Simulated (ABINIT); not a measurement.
## Quasiparticle gap of SnS2 (Berndtite-2T) in ABINIT

How does a plane-wave GW calculation on SnS2 (Berndtite-2T) run from the first input to the gap?

Main program and level: ABINIT 10.8.3; PBE and many-body steps on it, plane waves.

The database entry behind the starting cell differs from later determinations by our own check (c about 0.5 % short), so it need not match the best structure at ambient conditions.

## Step 1: The starting structure

The structure is trigonal, space group P-3m1 (No. 164). Conventional cell: a = 3.639 Å, b = 3.639 Å, c = 5.868 Å, α = 90.00°, β = 90.00°, γ = 120.00°. Nearest to Sn lie 6 S at 2.56 Å. S has 3 Sn at 2.56 Å nearest. Farther neighbours and most contacts between anions are not listed.

The cell and positions come from the Crystallography Open Database and are kept as given unless a step says otherwise.

## Step 2: Ground state

This step: ABINIT 10.8.3; DFT, PBE with spin-orbit coupling, plane waves, norm-conserving pseudopotentials.

The ground-state density comes first.

Input file run.abi:

```
acell 3*1.0 Angstrom
rprim 
  3.639000000016 -0.000000000004 0.000000000000
  -1.819500000005 3.151466444388 0.000000000000
  0.000000000000 0.000000000000 5.868000000000
ntypat 2
znucl 50 16
natom 3
typat 1 2 2
xred 
  0.000000000000 0.000000000000 0.000000000000
  0.333333333333 0.666666666667 0.250000000000
  0.666666666667 0.333333333333 0.750000000000
pp_dirpath "pseudos"
pseudos "Sn.upf, S.upf"
ecut 38
nspinor 2
ngkpt 6 6 4
nshiftk 1
shiftk 0 0 0
kptopt 1
chksymbreak 0
nband 44
occopt 1
tolvrs 1e-10
nstep 60
prtwf 0
optforces 0
optstress 0
indata_prefix "in"
outdata_prefix "out"
tmpdata_prefix "tmp"
```

Run with:

```
$ OMP_NUM_THREADS=1 mpirun -n 4 abinit run.abi > log
```

Numbers of over 12 decimals in the logs are rounded to 6 here.

The program printed:

```text
.Version 10.8.3 of ABINIT. v10.8.2 released Aug 2026.

 Symmetries : space group P-3 m 1 (#164); Bravais hP (primitive hexag.)
================================================================================
 Values of the parameters that define the memory need of the present run
     intxc =       0    ionmov =       0      iscf =       7    lmnmax =      17
     lnmax =      17     mgfft =      64  mpssoang =       5    mqgrid =    3078
     natom =       3  nloc_mem =       1    nspden =       1   nspinor =       2
    nsppol =       1      nsym =      12    n1xccc =    2501    ntypat =       2
    occopt =       1   xclevel =       2
-    mband =          44        mffmem =           1         mkmem =           6
       mpw =        5155          nfft =      102400          nkpt =          24
================================================================================
  Rough estimation (10% accuracy) of disk space for files :
================================================================================

--------------------------------------------------------------------------------
------------- Echo of variables that govern the present computation ------------
--------------------------------------------------------------------------------
 -outvars: echo values of preprocessed input variables --------
            acell      1.8897261259E+00  1.8897261259E+00  1.8897261259E+00 Bohr

      chksymbreak           0
             ecut      3.80000000E+01 Hartree
-          fftalg         312

              ixc     -101130
              kpt      0.00000000E+00  0.00000000E+00  0.00000000E+00
                       1.66666667E-01  0.00000000E+00  0.00000000E+00
                       3.33333333E-01  0.00000000E+00  0.00000000E+00
                       5.00000000E-01  0.00000000E+00  0.00000000E+00
                       1.66666667E-01  1.66666667E-01  0.00000000E+00
                       3.33333333E-01  1.66666667E-01  0.00000000E+00
                       3.33333333E-01  3.33333333E-01  0.00000000E+00
                       0.00000000E+00  0.00000000E+00  2.50000000E-01
                       1.66666667E-01  0.00000000E+00  2.50000000E-01
   [... 13 further rows ...]
                       3.33333333E-01  1.66666667E-01  5.00000000E-01
                       3.33333333E-01  3.33333333E-01  5.00000000E-01
         kptrlatt        6    0    0      0    6    0      0    0    4
          kptrlen      4.12602802E+01
P           mkmem           6
            natom           3
            nband          44
            ngfft          40      40      64
             nkpt          24
          nspinor           2
            nstep          60
             nsym          12
           ntypat           2
              occ      1.000000  1.000000  1.000000  1.000000  1.000000  1.000000
                       1.000000  1.000000  1.000000  1.000000  1.000000  1.000000
                       1.000000  1.000000  1.000000  1.000000  1.000000  1.000000
                       1.000000  1.000000  1.000000  1.000000  1.000000  1.000000
                       1.000000  1.000000  1.000000  1.000000  1.000000  1.000000
                       1.000000  1.000000  1.000000  1.000000  0.000000  0.000000
                       0.000000  0.000000  0.000000  0.000000  0.000000  0.000000
                       0.000000  0.000000
        optforces           0
        optstress           0
            prtwf           0
            rprim      3.6390000000E+00 -4.0000000000E-12  0.0000000000E+00
[...]
spgroup         164

           tolvrs      1.00000000E-10

             xred      0.0000000000E+00  0.0000000000E+00  0.0000000000E+00
[...]
znucl       50.00000   16.00000

================================================================================

 chkinp: Checking input parameters for consistency.

================================================================================
== DATASET  1 ==================================================================
-   mpi_nproc: 4, omp_nthreads: 1 (-1 if OMP is not activated)

--- !DatasetInfo
iteration_state: {dtset: 1, }
dimensions: {natom: 3, nkpt: 24, mband: 44, nsppol: 1, nspinor: 2, nspden: 1, mpw: 5155, }
cutoff_energies: {ecut:  38.0, pawecutdg:  -1.0, }
electrons: {nelect:   3.40000000E+01, charge:   0.00000000E+00, occopt:   1.00000000E+00, tsmear:   1.00000000E-02, }

 Real(R)+Recip(G) space primitive vectors, cartesian coordinates (Bohr,Bohr^-1):
 R(1)=  6.8767134  0.0000000  0.0000000  G(1)=  0.1454183  0.0839573  0.0000000
 R(2)= -3.4383567  5.9554085  0.0000000  G(2)=  0.0000000  0.1679146  0.0000000
 R(3)=  0.0000000  0.0000000 11.0889129  G(3)=  0.0000000  0.0000000  0.0901802
 Unit cell volume ucvol=  4.5413131E+02 bohr^3
 Angles (23,13,12)=  9.00000000E+01  9.00000000E+01  1.20000000E+02 degrees

 getcut: wavevector=  0.0000  0.0000  0.0000  ngfft=  40  40  64
         ecut(hartree)=     38.000   => boxcut(ratio)=   2.07986

--- Pseudopotential description ------------------------------------------------
- Sn Generated using ONCVPSP code by D. R. Hamann
- 50.00000  22.00000  180506                  znucl, zion, pspdat
12 -101130 2 -1 1668                          pspcod,pspxc,lmax,lloc,mmax
     nproj     2     4     3     0
     spin-orbit psp
        nprojso     4     4     0
  pspatm : epsatm=   27.32337284
         --- l  ekb(1:nproj) -->
[...]
1    4.026533   -0.265618   -0.003545    0.000274
             2   -2.337209   -0.597339   -0.000037
  spin-orbit 1    0.545900   -0.136511    0.026545   -0.002101
  spin-orbit 2    0.062527    0.018109   -0.000638   -0.000024
 pspatm: atomic psp has been read  and splines computed

- S Generated using ONCVPSP code by D. R. Hamann
- 16.00000   6.00000  180416                  znucl, zion, pspdat
12 -101130 2 -1 1146                          pspcod,pspxc,lmax,lloc,mmax
     nproj     2     3     2     0
     spin-orbit psp
        nprojso     3     3     0
  pspatm : epsatm=    9.02154350
         --- l  ekb(1:nproj) -->
[...]
1    3.228904    0.888476    0.000329
[...]
spin-orbit 1    0.096764   -0.027776    0.009511
  spin-orbit 2    0.001615    0.000361   -0.000189
 pspatm: atomic psp has been read  and splines computed

   1.54245963E+03                                ecore*ucvol(ha*bohr**3)
--------------------------------------------------------------------------------

_setup2: Arith. and geom. avg. npw (full set) are    5081.979    5081.955

================================================================================

--- !BeginCycle
iteration_state: {dtset: 1, }
solver: {iscf: 7, nstep: 60, nline: 4, wfoptalg: 0, }
tolerances: {tolvrs: 1.00E-10, }

     iter   Etot(hartree)      deltaE(h)  residm     vres2
 ETOT  1  -243.06784250097    -2.431E+02 3.637E-01 3.364E+02
 ETOT  2  -243.63685471152    -5.690E-01 2.120E-02 7.995E+01
 ETOT  3  -243.64474546782    -7.891E-03 2.394E-03 1.773E+00
 ETOT  4  -243.64483718476    -9.172E-05 3.823E-04 1.196E-01
 ETOT  5  -243.64484551382    -8.329E-06 3.970E-04 2.692E-02
 ETOT  6  -243.64485160524    -6.091E-06 2.795E-04 3.188E-03
 ETOT  7  -243.64485180423    -1.990E-07 2.656E-04 6.383E-05
 ETOT  8  -243.64485180577    -1.540E-09 2.014E-04 3.547E-05
 ETOT  9  -243.64485180774    -1.967E-09 1.675E-04 1.510E-07
 ETOT 10  -243.64485180777    -3.192E-11 1.438E-04 5.368E-09
 ETOT 11  -243.64485180774     2.768E-11 8.918E-05 1.770E-10
 ETOT 12  -243.64485180776    -1.515E-11 1.040E-04 5.357E-12

 At SCF step   12       vres2   =  5.36E-12 < tolvrs=  1.00E-10 =>converged.

--- !ResultsGS
iteration_state: {dtset: 1, }
comment   : Summary of ground state results
lattice_vectors:
- [  6.8767134,  -0.0000000,   0.0000000, ]
- [ -3.4383567,   5.9554085,   0.0000000, ]
- [  0.0000000,   0.0000000,  11.0889129, ]
lattice_lengths: [   6.87671,    6.87671,   11.08891, ]
lattice_angles: [ 90.000,  90.000, 120.000, ] # degrees, (23, 13, 12)
lattice_volume:   4.5413131E+02
convergence: {deltae: -1.515E-11, res2:  5.357E-12, residm:  1.040E-04, diffor:  0.000E+00, }
etotal    :  -2.43644852E+02
entropy   :   0.00000000E+00
fermie    :   1.79076928E-01
cartesian_stress_tensor: null
pressure_GPa: null
xred      :
- [  0.0000E+00,   0.0000E+00,   0.0000E+00, Sn]
- [  3.3333E-01,   6.6667E-01,   2.5000E-01,  S]
- [  6.6667E-01,   3.3333E-01,   7.5000E-01,  S]
cartesian_forces: null
force_length_stats: {min: null, max: null, mean: null, }

 Integrated electronic density in atomic spheres:
 ------------------------------------------------
 Atom  Sphere_radius  Integrated_density
[...]
2        2.00000          3.88012595
    3        2.00000          3.88012595
================================================================================

 ----iterations are completed or convergence reached----

 Mean square residual over all n,k,spin=   17.299E-08; max=  10.396E-05
 reduced coordinates (array xred) for    3 atoms
       0.000000000000      0.000000000000      0.000000000000
       0.333333333333      0.666666666667      0.250000000000
       0.666666666667      0.333333333333      0.750000000000
 rms dE/dt=  0.0000E+00; max dE/dt=  0.0000E+00; dE/dt below (all hartree)
    1       0.000000000000      0.000000000000      0.000000000000
    2       0.000000000000      0.000000000000      0.000000000000
    3       0.000000000000      0.000000000000      0.000000000000

 cartesian coordinates (angstrom) at end:
    1      0.000000     0.000000     0.000000
    2      2e-12     2.100978     1.467000
    3      1.819500     1.050489     4.401000
 length scales=  1.889726125908  1.889726125908  1.889726125908 bohr
              =  1.000000000000  1.000000000000  1.000000000000 angstroms
 prteigrs : about to open file out_EIG
 Fermi (or HOMO) energy (hartree) =   0.17908   Average Vxc (hartree)=  -0.36263
 Eigenvalues (hartree) for nkpt=  24  k points:
 kpt#   1, nband= 44, wtk=  0.00694, kpt=  0.0000  0.0000  0.0000 (reduced coord)
  -4.55793   -4.55793   -3.12657   -3.12657   -2.84855   -2.84855   -2.84840   -2.84840
  -0.61384   -0.61384   -0.61265   -0.61265   -0.57660   -0.57660   -0.57479   -0.57479
  -0.57456   -0.57456   -0.33137   -0.33137   -0.25462   -0.25462   -0.02955   -0.02955
   0.15140    0.15140    0.15721    0.15721    0.16383    0.16383    0.16548    0.16548
   0.17908    0.17908    0.25133    0.25133    0.31191    0.31191    0.37147    0.37147
   0.38574    0.38574    0.50577    0.50577
 prteigrs : prtvol=0 or 1, do not print more k-points.

--- !EnergyTerms
iteration_state     : {dtset: 1, }
comment             : Components of total free energy in Hartree
kinetic             :  8.49367885006544E+01
hartree             :  1.00339399394745E+02
xc                  : -3.34138168526338E+01
Ewald energy        : -1.11605022302957E+02
psp_core            :  3.39650577671493E+00
local_psp           : -2.84235728710054E+02
non_local_psp       : -3.06297761422739E+00
total_energy        : -2.43644851807758E+02
total_energy_eV     : -6.62991416938571E+03
band_energy         : -3.27449663931911E+01

== END DATASET(S) ==============================================================
================================================================================

 -outvars: echo values of variables after computation  --------
           etotal     -2.4364485181E+02
            nband          44
             nkpt          24
          spgroup         164
 [... the other variables as echoed above ...]

 Calculation completed.
```

The job ended after 2.4 min (4 MPI ranks of Arm Neoverse V2, shared host; peak memory 0.51 GiB; 9.7 min of CPU time).

Numbers from this step:

* total energy: -6629.9142 eV
* gap: 1.459 eV
* k of the valence top: 0, 0, 0
* k of the conduction bottom: 0.5, 0, 0.25
* least direct gap: 1.949 eV

The gap is indirect, with the least direct gap 0.49 eV higher.

## Step 3: Empty states on the mesh, 3×3×2 mesh, 242 bands

The sums over transitions need many empty states on a uniform mesh; this step solves for them.

run.abi, as its differences from that of step 2:

```diff
@@ -17,3 +17,3 @@
 nspinor 2
-ngkpt 6 6 4
+ngkpt 3 3 2
 nshiftk 1
@@ -22,9 +22,10 @@
 chksymbreak 0
-nband 44
-occopt 1
-tolvrs 1e-10
+iscf -2
+irdden 1
+istwfk *1
+nband 242
+nbdbuf 22
+tolwfr 1e-09
 nstep 60
-prtwf 0
-optforces 0
-optstress 0
+prtvol 0
 indata_prefix "in"
```

The program printed:

```text
.Version 10.8.3 of ABINIT. v10.8.2 released Aug 2026.

 Symmetries : space group P-3 m 1 (#164); Bravais hP (primitive hexag.)
[... echo of the input left out ...]
== DATASET  1 ==================================================================
-   mpi_nproc: 4, omp_nthreads: 1 (-1 if OMP is not activated)

--- !DatasetInfo
iteration_state: {dtset: 1, }
dimensions: {natom: 3, nkpt: 6, mband: 242, nsppol: 1, nspinor: 2, nspden: 1, mpw: 5155, }
cutoff_energies: {ecut:  38.0, pawecutdg:  -1.0, }
electrons: {nelect:   3.40000000E+01, charge:   0.00000000E+00, occopt:   1.00000000E+00, tsmear:   1.00000000E-02, }

 Real(R)+Recip(G) space primitive vectors, cartesian coordinates (Bohr,Bohr^-1):
 R(1)=  6.8767134  0.0000000  0.0000000  G(1)=  0.1454183  0.0839573  0.0000000
 R(2)= -3.4383567  5.9554085  0.0000000  G(2)=  0.0000000  0.1679146  0.0000000
 R(3)=  0.0000000  0.0000000 11.0889129  G(3)=  0.0000000  0.0000000  0.0901802
 Unit cell volume ucvol=  4.5413131E+02 bohr^3
 Angles (23,13,12)=  9.00000000E+01  9.00000000E+01  1.20000000E+02 degrees

 getcut: wavevector=  0.0000  0.0000  0.0000  ngfft=  40  40  64
         ecut(hartree)=     38.000   => boxcut(ratio)=   2.07986

--- Pseudopotential description ------------------------------------------------
- Sn Generated using ONCVPSP code by D. R. Hamann
- 50.00000  22.00000  180506                  znucl, zion, pspdat
12 -101130 2 -1 1668                          pspcod,pspxc,lmax,lloc,mmax
     nproj     2     4     3     0
     spin-orbit psp
        nprojso     4     4     0
  pspatm : epsatm=   27.32337284
         --- l  ekb(1:nproj) -->
             0   -0.678075    9.702687
             1    4.026533   -0.265618   -0.003545    0.000274
             2   -2.337209   -0.597339   -0.000037
  spin-orbit 1    0.545900   -0.136511    0.026545   -0.002101
  spin-orbit 2    0.062527    0.018109   -0.000638   -0.000024
 pspatm: atomic psp has been read  and splines computed

- S Generated using ONCVPSP code by D. R. Hamann
- 16.00000   6.00000  180416                  znucl, zion, pspdat
12 -101130 2 -1 1146                          pspcod,pspxc,lmax,lloc,mmax
     nproj     2     3     2     0
     spin-orbit psp
        nprojso     3     3     0
  pspatm : epsatm=    9.02154350
         --- l  ekb(1:nproj) -->
             0    0.574336    6.763597
             1    3.228904    0.888476    0.000329
             2   -3.547470   -0.986489
  spin-orbit 1    0.096764   -0.027776    0.009511
  spin-orbit 2    0.001615    0.000361   -0.000189
 pspatm: atomic psp has been read  and splines computed

--------------------------------------------------------------------------------

================================================================================
 prteigrs : about to open file out_EIG
 Non-SCF case, kpt    1 (  0.00000  0.00000  0.00000), residuals and eigenvalues=
  2.68E-10  9.39E-10  1.96E-10  3.04E-10  1.92E-10  3.26E-10  3.16E-10  9.67E-10
  6.86E-11  7.10E-10  7.49E-11  1.41E-10  9.10E-11  1.24E-10  6.44E-11  1.33E-10
  8.78E-11  1.13E-10  1.21E-10  1.78E-10  1.08E-10  1.23E-10  1.05E-10  2.87E-10
[...]
2.73E-07  1.39E-06
 -4.5579E+00 -4.5579E+00 -3.1266E+00 -3.1266E+00 -2.8485E+00 -2.8485E+00
 -2.8484E+00 -2.8484E+00 -6.1384E-01 -6.1384E-01 -6.1265E-01 -6.1265E-01
 -5.7660E-01 -5.7660E-01 -5.7479E-01 -5.7479E-01 -5.7456E-01 -5.7456E-01
[...]
2.6134E+00  2.6134E+00  2.6135E+00  2.6135E+00  2.6176E+00  2.6176E+00
  2.6501E+00  2.6501E+00  2.6513E+00  2.6513E+00  2.6610E+00  2.6610E+00
  2.6617E+00  2.6617E+00
 prteigrs : prtvol=0 or 1, do not print more k-points.

--- !ResultsGS
iteration_state: {dtset: 1, }
comment   : Summary of ground state results
lattice_vectors:
- [  6.8767134,  -0.0000000,   0.0000000, ]
- [ -3.4383567,   5.9554085,   0.0000000, ]
- [  0.0000000,   0.0000000,  11.0889129, ]
lattice_lengths: [   6.87671,    6.87671,   11.08891, ]
lattice_angles: [ 90.000,  90.000, 120.000, ] # degrees, (23, 13, 12)
lattice_volume:   4.5413131E+02
convergence: {deltae:  0.000E+00, res2:  0.000E+00, residm:  9.996E-10, diffor:  0.000E+00, }
etotal    :  -2.43644852E+02
entropy   :   0.00000000E+00
fermie    :   1.79076928E-01
cartesian_stress_tensor: null
pressure_GPa: null
xred      :
- [  0.0000E+00,   0.0000E+00,   0.0000E+00, Sn]
- [  3.3333E-01,   6.6667E-01,   2.5000E-01,  S]
- [  6.6667E-01,   3.3333E-01,   7.5000E-01,  S]
cartesian_forces: null
force_length_stats: {min: null, max: null, mean: null, }

 Integrated electronic density in atomic spheres:
 ------------------------------------------------
 Atom  Sphere_radius  Integrated_density
[...]
================================================================================

 ----iterations are completed or convergence reached----

 Mean square residual over all n,k,spin=   38.737E-11; max=  99.960E-11
 reduced coordinates (array xred) for    3 atoms
[...]
0.333333333333      0.666666666667      0.250000000000
       0.666666666667      0.333333333333      0.750000000000

 cartesian coordinates (angstrom) at end:
    1      0.000000     0.000000     0.000000
    2      2e-12     2.100978     1.467000
    3      1.819500     1.050489     4.401000
 length scales=  1.889726125908  1.889726125908  1.889726125908 bohr
              =  1.000000000000  1.000000000000  1.000000000000 angstroms
 prteigrs : about to open file out_EIG
 Eigenvalues (hartree) for nkpt=   6  k points:
 kpt#   1, nband=242, wtk=  0.05556, kpt=  0.0000  0.0000  0.0000 (reduced coord)
[...]
2.58757    2.58757    2.61291    2.61291    2.61335    2.61335    2.61345    2.61345
   2.61762    2.61762    2.65014    2.65014    2.65131    2.65131    2.66097    2.66097
   2.66168    2.66168
 prteigrs : prtvol=0 or 1, do not print more k-points.

== END DATASET(S) ==============================================================
================================================================================

 -outvars: echo values of variables after computation  --------
            nband         242
             nkpt           6
          spgroup         164
 [... the other variables as echoed above ...]

 Calculation completed.
```

It took 3.7 min on 4 MPI ranks; peak memory 0.53 GiB; 15 min of CPU time.

This step gave:

```
gap                                                           : 1.900 eV
k of the valence top                                          : 0, 0, 0
k of the conduction bottom                                    : 0.3333, 0, 0.5
least direct gap                                              : 1.966 eV
k points computed                                             : 6
lowest point of the top converged band, above the valence top : 61.9794 eV
```

On this mesh the gap is 1.900 eV. The earlier step found 1.459 eV, so this mesh misses an edge.

(Part 1 of 2 ends here.)

[Paths, hosts, dates, memory and timing lines, banners, echoed tables and standing remarks are left out of the program output.]

[Logs are printed without paths, hosts, clocks, repeated set-up lines and the standing remarks that a program may print on its own settings, such as how far it seeks lower states.]

[Runs of the session that timed out or met a known fault of the program may be left out.]

[Hosts, paths, dates, database ids (printed as entryN), source tags and the programs' standing remarks are cut or masked in the printed files.]

[G0W0 gaps are taken among the corrected bands and points alone; a level outside them can change the order at an edge.]

[Where the unnamed code stands beside ABINIT at settings called matched, ABINIT's density can come from a denser mesh and the files from another edition; pairs whose starting gaps differed by over 0.03 eV were left out, so agreement reads better than it is.]
